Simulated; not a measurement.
## WSe2 (2H monolayer): band gap by G0W0 on PBE

Aim: the quasiparticle gap of WSe2 (2H monolayer), starting from PBE.

Main program and level: unnamed code; PBE, then G0W0 on it, plane waves, PAW.

**What was measured.**

- Gap 1.94 eV: quasiparticle gap from STS; scanning tunnelling spectroscopy; 4 K; monolayer (MBE-grown mixed 1T'/1H single layer) on bilayer graphene on 6H-SiC(0001) (“Observation of topologically protected states at crystalline phase boundaries in single-layer WSe2”, 2018, pmc:6109167).

- Gap 2.56 eV: quasiparticle indirect gap, valence K to conduction Q, from tunnelling; electron tunnelling spectroscopy; 4 K; monolayer (encapsulated by h-BN and graphene) (“Spectroscopic studies of atomic defects and bandgap renormalization in semiconducting monolayer transition metal dichalcogenides”, 2019, arxiv:1910.14206).

- Gap 2.12 ± 0.06 eV: indirect quasiparticle gap, valence K to conduction Q; scanning tunneling spectroscopy; 77 K; monolayer (CVD-grown single layer on graphite) on HOPG graphite (“Probing critical point energies of transition metal dichalcogenides: surprising indirect gap of single layer SL-WSe2”, 2014, arxiv:1412.8487).

- Gap 1.73 eV: optical gap, neutral exciton X0 PL peak (not quasiparticle gap); photoluminescence, 514.5 nm excitation; 83 K; monolayer (pristine monolayer exfoliated from bulk crystal onto 300 nm SiO2/Si) on SiO2/Si (“Defects as a factor limiting carrier mobility in WSe2: a spectroscopic investigation”, 2016, arxiv:1608.02043).

- Gap 1.63 eV: optical gap from PL peak (excitonic); photoluminescence, 473 nm laser; monolayer on sapphire (“Determination of band alignment in the single layer MoS2/WSe2 heterojunction”, 2014, arxiv:1406.5137).

This is a selection; 29 further reports are not listed.

## Step 1: The structure

The cell holds 3 atoms: 1 W and 2 Se. Cell: a = 3.320 Å, b = 3.320 Å, c = 33.900 Å, α = 90.0°, β = 90.0°, γ = 120.0°. Vacuum lies along c.

Structure file:

```cif
data_structure
_symmetry_space_group_name_H-M 'P 1'
_symmetry_Int_Tables_number 1
_cell_length_a 3.3200
_cell_length_b 3.3200
_cell_length_c 33.9000
_cell_angle_alpha 90.000
_cell_angle_beta 90.000
_cell_angle_gamma 120.000
_cell_volume 323.60
loop_
_atom_site_label
_atom_site_type_symbol
_atom_site_fract_x
_atom_site_fract_y
_atom_site_fract_z
_atom_site_occupancy
W1 W 0.33333 0.66667 0.50000 1
Se2 Se 0.66667 0.33333 0.54926 1
Se3 Se 0.66667 0.33333 0.45074 1
```

The start is a generated structure, not a measured one. At the settings of the band run the largest force is still 0.12 eV/Å. Spin-orbit coupling is left out unless a step names it. The default PAW set here is soft_2. Its files were made with PBE. The Coulomb interaction is cut off across the vacuum.

## Step 2: Relaxing the structure

A relaxation at this level of theory: leftover forces would pass straight into the levels.

This step: DFT, PBE-D3(BJ), plane waves, PAW.

Input file input.yaml:

```yaml
crystal:
  lattice:
    - [3.32, 0.0, 0.0]
    - [-1.66, 2.8752043406, 0.0]
    - [0.0, 0.0, 33.9]
  atoms:
    - { symbol: W, position: [0.3333333333, 0.6666666667, 0.5] }
    - { symbol: Se, position: [0.6666666667, 0.3333333333, 0.5492625369] }
    - { symbol: Se, position: [0.6666666667, 0.3333333333, 0.4507374631] }
  periodic: [true, true, false]
kpoints:
  mp_grid: { grid: [9, 9, 1] }
hamiltonian:
  xc: pbe
  dispersion: d3bj
scf:
  occupations: { method: fermi_dirac, width: 0.02 }
relax:
  f_tol: 0.01
  max_steps: 100
  cell: {}
output:
  write_density: true
  write_potential: true
  elf: true
  volumetric_format: npy
```

Command:

```console
$ dft run input.yaml --threads 3 --pin off --max-ram 92160MiB --backend cuda --events-out ev --progress --plain --runs-dir out --devices 1 --max-vram 13GiB  # rebuilt from the run's record
```

Numbers of over 12 decimals in the logs are rounded to 6 here.

The log of the run:

```text
GPUs: using 1 of 1 available (devices: 1).
Engine: dft, x86_64-unknown-linux-gnu
Pseudopotentials: kind: paw
Pseudopotential: W, paw, valence charge 14, recommended cutoff 420 eV (normal), W.paw
Pseudopotential: Se, paw, valence charge 16, recommended cutoff 420 eV (normal), Se.paw
Functional definition: PBE
  parameter kappa = 0.804
  parameter beta = 0.066725
  exchange = pbe_x(kappa = kappa, mu = beta*pi^2/3)
  correlation = pbe_c(beta = beta)
device memory: the entry about to start is reckoned to put 2.0 GiB on a device that reports 53.4 GiB free (of which the cap on the GPU budget leaves the run 13.0 GiB)
GPU FFT provider: cuFFT
GPU libraries: cuBLAS 13.8.2, cuFFT 12.4.0, cuSOLVER 12.3.4
Crystal: 3 atoms, lattice volume = 323.598 Å³
Basis set: ecut = 420 eV, 6437 PW (Γ), exchange–correlation on 48×48×480 points (8 copies of the dense FFT grid, shifted against one another)
Bands: 28, of which v1, the nominal top of the filled ones, is band 23 counted from 1 (22 counted from 0)
Symmetry: 12 space group operations
Space group: P-6m2 (ITA 187), of the structure as read, at distance tolerance 6.9e-5 Å
k-points: 12 of 81 (time reversal used)
Non-local potential: W, projectors of the file, l = 0: 3, l = 1: 2, l = 2: 2, l = 3: 1
Non-local potential: Se, projectors of the file, l = 0: 2, l = 1: 2, l = 2: 3, l = 3: 1
PAW form: soft (Blöchl's): semilocal exchange-correlation on the pseudo side does not see the compensation charge
PAW one-centre angular grid: W, 590 points (default); XC on 64 Gauss nodes
PAW one-centre angular grid: Se, 590 points (default); XC on 64 Gauss nodes
Initial density: superposition of atomic densities (neutral atoms: chi_scale 0, normalization atom), corrected by the library's trained network
Initial wavefunctions: pseudopotential atomic-orbital guess
GPU buffer pool allocated for 138240 grid points (all kernels)
GPU transforms: local potential and band sums: pruned to the plane-wave sphere, on 24×24×225
Functional: x = pbe(κ = 0.804, μ = 0.219515), c = pbe(β = 0.066725)
SCF iter   1: F=—  HF=-21325.645952 eV  |F-HF|=—  |Δ(HF+E_count)|=         —  Δρ=2.03e-3  dr2=5.53e-3  ethr=1.77e-3  ⟨swp⟩=14.8  Hψ=2256  notcnv=0
preconditioner: auto → Resta (q_TF=auto, 1.971 Å⁻¹)  ε∞=2.0  [insulator: Δε(μ)=1.546 eV  Ē_g=8.730 eV  σ=0.020 eV  W_gap=1.00  n_scr=20 (ndim 8)  ℏωp=8.8 eV  f_vac=0.789  D(μ)=0.00/eV (n_scr^D=0)  ε∞_Penn≈2.0  vacuum switching on, ρ_ref=5.5e-3 e/Å³]
SCF iter   2: F=—  HF=-21325.648328 eV  |F-HF|=—  |Δ(HF+E_count)|=   2.38e-3  Δρ=1.12e-3  dr2=2.41e-3  ethr=1.20e-5  ⟨swp⟩=3.9  Hψ=1003  notcnv=0  defer=12
SCF iter   3: F=—  HF=-21325.650537 eV  |F-HF|=—  |Δ(HF+E_count)|=   2.21e-3  Δρ=7.02e-4  dr2=2.98e-3  ethr=5.23e-6  ⟨swp⟩=3.3  Hψ=670  notcnv=0  defer=12
SCF iter   4: F=—  HF=-21325.650727 eV  |F-HF|=—  |Δ(HF+E_count)|=   1.90e-4  Δρ=1.05e-4  dr2=2.07e-5  ethr=5.23e-6  ⟨swp⟩=2.8  Hψ=495  notcnv=0  defer=12
SCF iter   5: F=—  HF=-21325.650811 eV  |F-HF|=—  |Δ(HF+E_count)|=   8.34e-5  Δρ=3.15e-5  dr2=1.92e-6  ethr=4.50e-8  ⟨swp⟩=3.9  Hψ=744  notcnv=0  defer=12
SCF iter   6: F=—  HF=-21325.650812 eV  |F-HF|=—  |Δ(HF+E_count)|=   1.33e-6  Δρ=7.11e-6  dr2=1.58e-7  ethr=4.17e-9  ⟨swp⟩=3.0  Hψ=633  notcnv=0  defer=12
SCF iter   7: F=-21325.650813 eV  HF=-21325.650812 eV  |F-HF|=1.72e-7  |Δ(HF+E_count)|=   5.61e-7  Δρ=1.83e-6  dr2=1.14e-8  ethr=2.17e-10  ⟨swp⟩=15.9  Hψ=3084  notcnv=0
SCF 1 converged in 7 iterations: F = -21325.650813 eV  dr2 = 1.14e-8
  greatest PAW one-centre occupation: 1.000 electrons in one spin orbital (limit 2), on the Se atom at site 1 (counted from 0), in its partial waves of l = 2
relax step   1: F+E_penalty+E_count = -21325.65081265 eV  Δ(F+E_penalty+E_count) = +0.000e0 eV  max|allowed force component| = 3.384e-2 eV/Å  Δτ_max = 0.0000 Å  P = -1.427 N/m  Ω = 323.598 Å³  fix = [c, alpha, beta]  reactions: c -0.000 N/m  (7 SCF iters, dr2 threshold 1.00e-7 eV, accepted)
[...]
relax step   2: F+E_penalty+E_count = -21325.65671412 eV  Δ(F+E_penalty+E_count) = -5.901e-3 eV  max|allowed force component| = 1.756e-1 eV/Å  Δτ_max = 0.0310 Å  P = +0.364 N/m  Ω = 313.808 Å³  energy of the carried Pulay correction = +3.297e-4 eV  fix = [c, alpha, beta]  reactions: c +0.000 N/m  (7 SCF iters, dr2 threshold 3.00e-7 eV, accepted)
[...]
relax step   3: F+E_penalty+E_count = -21325.65974777 eV  Δ(F+E_penalty+E_count) = -3.034e-3 eV  max|allowed force component| = 1.106e-1 eV/Å  Δτ_max = 0.0215 Å  P = +0.367 N/m  Ω = 316.328 Å³  energy of the carried Pulay correction = +2.439e-4 eV  fix = [c, alpha, beta]  reactions: c +0.000 N/m  (6 SCF iters, dr2 threshold 3.00e-7 eV, accepted)
[...]
relax step   4: F+E_penalty+E_count = -21325.66049542 eV  Δ(F+E_penalty+E_count) = -7.476e-4 eV  max|allowed force component| = 1.003e-3 eV/Å  Δτ_max = 0.0053 Å  P = +0.021 N/m  Ω = 316.810 Å³  energy of the carried Pulay correction = +2.276e-4 eV  fix = [c, alpha, beta]  reactions: c +0.000 N/m  (5 SCF iters, dr2 threshold 3.00e-7 eV, accepted)
[...]
relax step   5: F+E_penalty+E_count = -21325.66026960 eV  Δ(F+E_penalty+E_count) = +2.258e-4 eV  max|allowed force component| = 1.148e-3 eV/Å  Δτ_max = 0.0000 Å  P = +0.022 N/m  Ω = 316.810 Å³  fix = [c, alpha, beta]  reactions: c +0.000 N/m  stress off target by 2.17e-2 N/m on what of the cell is left free  SCF on the basis re-selected at this cell (its energy is not comparable with the rows above)  (6 SCF iters)
basis re-selected at this cell: Δ(F+E_penalty+E_count) = +2.258e-4 eV, ΔP = +0.001 N/m vs the last step (what re-selecting the basis moved, of the pressure what is left beyond the Pulay correction that the steps carried, after the strain that the cell walked since its last selection, with what the two solves' SCF thresholds leave and, on support functions, any second-order correction that the steps lacked; it is no m [...]
SCF converged after 6 iterations
Free energy (F): -21325.660270 eV
Harris-Foulkes:  -21325.660270 eV  (|F-HF|=1.96e-10)
Internal energy: -21325.660270 eV  (E = F + TS)
E sigma→0 (E₀):  -21325.660270 eV
Fermi energy:    -4.223234 eV
--- Per-component energies (eV) ---
  E_band       = -1655.422061
  E_kinetic    = 688.985044
  E_local      = -143855.299007  (includes V_loc(G=0)·N_el)
  E_nonlocal   = -1189.940092
  E_hartree    = 71412.542312
  E_xc         = -476.190130
  E_vxc        = -436.291234  (∫ρ·V_xc dr)
  E_paw        = -12385.554442  (= ΣΔE_a)
  E_vpaw       = 312.040282  (= ΣTr[D̂ρ^β])
  E_aug_tail   = -0.001254  (compensation charges beyond the density's cutoff)
  E_ewald      = 64480.809058
  E_disp       = -1.011757  (pairwise vdW)
  E_smearing   = -0.000000  (= −TS)
  E_closure    = 0.000000  (closes the sum)
  Σ components = -21325.660270   (vs F -21325.660270, Δ=0.00e0)
--- Forces (eV/Å), atoms counted from 1 ---
  atom   1  W      0.00000000    -0.00000000    -0.00000000
  atom   2  Se    -0.00000000     0.00000000     0.00114846
  atom   3  Se     0.00000000     0.00000000    -0.00114846
  max |Σ_I F_I| component: 1.85e-17 eV/Å
--- 2D stress c σ (N/m, compression-positive) ---
        0.021687       0.000000      -0.000000
       -0.000000       0.021687       0.000000
       -0.000000       0.000000       0.000000
  P = ½ c Tr σ = 0.0217 N/m
--- Band table (eV; the first three rows and the last of 12) ---
  k-point 0: bands = [... 19 lower, -7.3209, -6.2226, -6.2226, -5.4849, -2.0637, -2.0637, -1.9123, -1.9123, ... 1 higher]
  k-point 1: bands = [... 19 lower, -7.1738, -6.5252, -6.2381, -5.5378, -2.6022, -2.4150, -2.1412, -1.7616, ... 1 higher]
  k-point 2: bands = [... 19 lower, -7.1348, -6.7149, -6.6413, -5.8982, -3.1518, -2.5535, -2.3842, -1.2086, ... 1 higher]
  k-point 11: bands = [... 19 lower, -8.8007, -8.3898, -7.4617, -5.0568, -3.3822, -2.2818, -1.5303, -0.0547, ... 1 higher]
--- Relaxed structure (4 steps of the walk, 4 accepted, 1 SCFs on fresh bases) ---
  F+E_penalty+E_count = -21325.66026960 eV   max|allowed force component| = 1.148e-3 eV/Å   (the final SCF, on the basis selected at the relaxed cell)
  cell:  # Å, volume = 316.8096 Å³
    - [3.284990, 0.0, 0]
    - [-1.642495, 2.844885, 0]
    - [0, 0, 33.9]
  atoms:
    - { symbol: W, position: [0.333333, 0.666667, 0.5] }
    - { symbol: Se, position: [0.666667, 0.333333, 0.549700] }
    - { symbol: Se, position: [0.666667, 0.333333, 0.450300] }
```

Run time: 12 s. Hardware: 1 × NVIDIA H100 80GB HBM3 (shared by 6 runs) with 3 threads of AMD EPYC 7R13 (Zen 3), shared host; peak memory 1 GiB.

Step by step:

| step | energy less that of the first step (eV) | largest force component (eV/Å) | volume (Å³) |
| --- | --- | --- | --- |
| 1 | 0.0000 | 0.0338 | 323.60 |
| 2 | -0.0059 | 0.1756 | 313.81 |
| 3 | -0.0089 | 0.1106 | 316.33 |
| 4 | -0.0097 | 0.0010 | 316.81 |
| 5* | -0.0095 | 0.0011 | 316.81 |

Relaxation steps marked * repeat the geometry before them on a plane-wave basis chosen anew for their cell, so energy and pressure can jump there.

The run keeps the 12 symmetry operations that it works with, so distortions that break them were not tested.

| cell as run | before | after | change |
| --- | --- | --- | --- |
| a (Å) | 3.320 | 3.285 | -1.1 % |
| b (Å) | 3.320 | 3.285 | -1.1 % |

The atoms that moved most (Å, along periodic axes as changes of fractional coordinates times the final cell, across vacuum about the mean position):

| atom | dx | dy | dz | length |
| --- | --- | --- | --- | --- |
| Se2 | 0.000 | 0.000 | 0.015 | 0.015 |
| Se3 | 0.000 | 0.000 | -0.015 | 0.015 |

The relaxed structure:

```xyz
3
Lattice="3.2850 0.0000 0.0000 -1.6425 2.8449 0.0000 0.0000 0.0000 33.9000" Properties=species:S:1:pos:R:3
W     0.0000    1.8966   16.9500
Se    1.6425    0.9483   18.6348
Se    1.6425    0.9483   15.2652
```

## Step 3: Bands along the symmetry lines

Levels along a band path, at the cheap level, show where the edges lie and whether the meshes to come will hold them.

This step: DFT, PBE, plane waves, PAW.

The cell differs from the one that the last finished run ended in (c 33.900 → 29.900 Å).

Input file input.yaml:

```yaml
crystal:
  lattice:
    - [3.2849898765, 0.0, 0.0]
    - [-1.6424949383, 2.8448846842, 0.0]
    - [0.0, 0.0, 29.9]
  atoms:
    - { symbol: W, position: [0.3333333333, 0.6666666667, 0.5] }
    - { symbol: Se, position: [0.6666666667, 0.3333333333, 0.5563492706] }
    - { symbol: Se, position: [0.6666666667, 0.3333333333, 0.4436507294] }
  periodic: [true, true, false]
kpoints:
  mp_grid: { grid: [6, 6, 1] }
  band_path:
    path:
      - [0, 0, 0]
      - [0.5, 0, 0]
      - [0.3333333333333, 0.3333333333333, 0]
      - [0, 0, 0]
    npoints: 10
hamiltonian:
  xc: pbe
scf:
  occupations: { method: fermi_dirac, width: 0.02 }
  n_extra_bands: 5
output:
  eigenvalues: true
  forces: true
  stress: true
  write_density: true
  write_potential: true
  elf: true
  volumetric_format: npy
```

The log of the run:

```text
[...]
GPUs: using 1 of 1 available (devices: 1).
[...]
GPU FFT provider: cuFFT
GPU libraries: cuBLAS 13.8.2, cuFFT 12.4.0, cuSOLVER 12.3.4
Crystal: 3 atoms, lattice volume = 279.428 Å³
Basis set: ecut = 420 eV, 5547 PW (Γ), exchange–correlation on 48×48×400 points (8 copies of the dense FFT grid, shifted against one another)
Bands: 28, of which v1, the nominal top of the filled ones, is band 23 counted from 1 (22 counted from 0)
Symmetry: 12 space group operations
[...]
k-points: 7 of 36 (time reversal used)
[...]
GPU buffer pool allocated for 115200 grid points (all kernels)
[...]
SCF iter   1: F=—  HF=-21324.640001 eV  |F-HF|=—  |Δ(HF+E_count)|=         —  Δρ=2.20e-3  dr2=5.12e-3  ethr=1.77e-3  ⟨swp⟩=14.6  Hψ=1339  notcnv=0
[...]
SCF iter   7: F=-21324.646084 eV  HF=-21324.646083 eV  |F-HF|=1.15e-7  |Δ(HF+E_count)|=   4.06e-8  Δρ=1.89e-6  dr2=1.18e-8  ethr=2.17e-10  ⟨swp⟩=25.7  Hψ=2097  notcnv=0
SCF 1 converged in 7 iterations: F = -21324.646084 eV  dr2 = 1.18e-8
[...]
NSCF: frozen V_eff on 31 k-points, pencils in batches of 32, up to order 124
WARN: The input density's exchange-correlation potential varies sharply where the density is thin. Do not read a vacuum level from v_tot or v_xc, or from such a field of the output density. On a cell that repeats whose density bears no net charge and no dipole along the vacuum's axis use v_es (v_loc + v_h of the components); under efield.dipole_correction with no amplitude use v_es + v_field, which holds any external [...]
SCF converged after 7 iterations
Free energy (F): -21324.646084 eV
[...]
Internal energy: -21324.646084 eV  (E = F + TS)
E sigma→0 (E₀):  -21324.646084 eV
Fermi energy:    -4.240417 eV
[...]
--- Forces (eV/Å), atoms counted from 1 ---
  atom   1  W      0.00000000    -0.00000000     0.00000000
  atom   2  Se    -0.00000000     0.00000000     0.11559628
  atom   3  Se    -0.00000000     0.00000000    -0.11559628
  max |Σ_I F_I| component: 2.78e-17 eV/Å
--- 2D stress c σ (N/m, compression-positive) ---
        1.826089      -0.000000       0.000000
       -0.000000       1.826089       0.000000
        0.000000       0.000000       0.000000
  P = ½ c Tr σ = 1.8261 N/m
--- Band table (eV; the first three rows and the last of 7) ---
  k-point 0: bands = [... 19 lower, -7.3198, -6.2213, -6.2213, -5.4838, -2.0622, -2.0622, -1.9105, -1.9105, ... 1 higher]
  k-point 1: bands = [... 19 lower, -6.9656, -6.8191, -6.3926, -5.6639, -2.9765, -2.5018, -2.3523, -1.4806, ... 1 higher]
  k-point 2: bands = [... 19 lower, -7.6751, -7.0680, -6.3146, -6.2185, -2.9280, -2.7280, -1.8169, -0.8188, ... 1 higher]
  k-point 6: bands = [... 19 lower, -8.7992, -8.3888, -7.4604, -5.0542, -3.3807, -2.2803, -1.5277, -0.0532, ... 1 higher]
```

Run time: 8.4 s. Hardware: 1 × NVIDIA H100 80GB HBM3 (shared by 6 runs) with 3 threads; peak memory 1 GiB; 9.6 s of CPU time.

This step gave:

| Quantity | Value |
| --- | --- |
| filled bands | 23 |
| gap | 1.652 eV |
| valence top at | K |
| conduction bottom at | k = (0.167, 0.167, 0.000) |
| least direct gap | 1.673 eV |
| cell height | 29.9 Å |
| thickness between outer atoms | 3.370 Å |
| ionisation potential (top face) | 5.054 eV |
| electron affinity (top face) | 3.402 eV |

The gap is indirect, with the least direct gap 0.02 eV higher.

The electronic bands at the labelled points (eV, zero at the top of the highest nominally filled band):

| point | band 20 | band 21 | band 22 | band 23 | band 24 | band 25 | band 26 | band 27 |
| --- | --- | --- | --- | --- | --- | --- | --- | --- |
| Γ | -2.27 | -1.17 | -1.17 | -0.43 | 2.99 | 2.99 | 3.14 | 3.14 |
| halfway | -2.23 | -1.71 | -1.53 | -0.98 | 1.90 | 2.42 | 2.79 | 3.97 |
| M | -2.96 | -2.21 | -1.02 | -0.87 | 2.48 | 2.80 | 3.72 | 4.41 |
| halfway | -3.28 | -2.71 | -2.21 | -0.37 | 2.24 | 3.08 | 3.32 | 4.37 |
| K | -3.75 | -3.33 | -2.41 | 0.00 | 1.67 | 2.77 | 3.53 | 5.00 |
| halfway | -3.19 | -1.99 | -1.34 | -0.80 | 1.65 | 2.48 | 2.60 | 4.22 |
| Γ | -2.27 | -1.17 | -1.17 | -0.43 | 2.99 | 2.99 | 3.14 | 3.14 |

Valence density in the ca plane at fractional y = 0.333, with atoms of Se within 0.2 Å of it. It is the smooth field of the valence electrons, not physical close to the nuclei.

Ten steps, logarithmic in the rise over the least value, from '0' (0 e/Å³) to '9' (31 e/Å³), each cell a mean:
```
00000000000000000112322111122321100000000000
00000000000000000136752111125763100000000000
00000000000000000248973111137984200000000000
00000000000000000147863111136874100000000000
00000000000000000124532111123542100000000000
00000000000000000011221111112211000000000000
00000000000000000000111122111100000000000000
00000000000000000000011122111000000000000000
00000000000000000001111122111110000000000000
```
Columns run along c (16.0 Å, from fractional 0.20 to 0.74 of the cell), rows up along a (3.3 Å). Atoms in or near the plane, at fractional coordinates: Se at (0.56, 0.67), Se at (0.44, 0.67).

Electrostatic potential energy in the ca plane at fractional y = 0.333, with atoms of Se within 0.2 Å of it. With pseudopotentials it is smooth inside the atoms' cores, unlike the true potential.

Values in eV, 5 rows by 16 columns, each cell a mean:
```
  0   0   0   0   0   0 -10 -21 -10  -8 -20 -14  -1   0   0   0
  0   0   0   0   0   0 -14 -14 -13  -9 -16 -17  -1   0   0   0
  0   0   0   0   0   0 -10 -21 -10  -8 -20 -14  -1   0   0   0
  0   0   0   0   0   0  -2  -6 -12 -15  -6  -3   0   0   0   0
  0   0   0   0   0   0  -2  -5 -12 -15  -6  -3   0   0   0   0
```
Columns run along c (16.0 Å, from fractional 0.20 to 0.74 of the cell; values clipped at the 3rd and 97th percentile), rows up along a (3.3 Å). Atoms in or near the plane, at fractional coordinates: Se at (0.56, 0.67), Se at (0.44, 0.67).

(Continued in part 2 of 2.)

[Paths, hosts, dates, memory and timing lines, banners, echoed tables and standing remarks are left out of the program output.]

[Logs are printed without paths, hosts, clocks, repeated set-up lines and the standing remarks that a program may print on its own settings, such as how far it seeks lower states.]

[Runs of the session that timed out or met a known fault of the program may be left out.]

[Cells called generated may have been cut or substituted from an entry of the Crystallography Open Database or the Materials Project.]

[Hosts, paths, dates, database ids (printed as entryN), source tags and the programs' standing remarks are cut or masked in the printed files.]
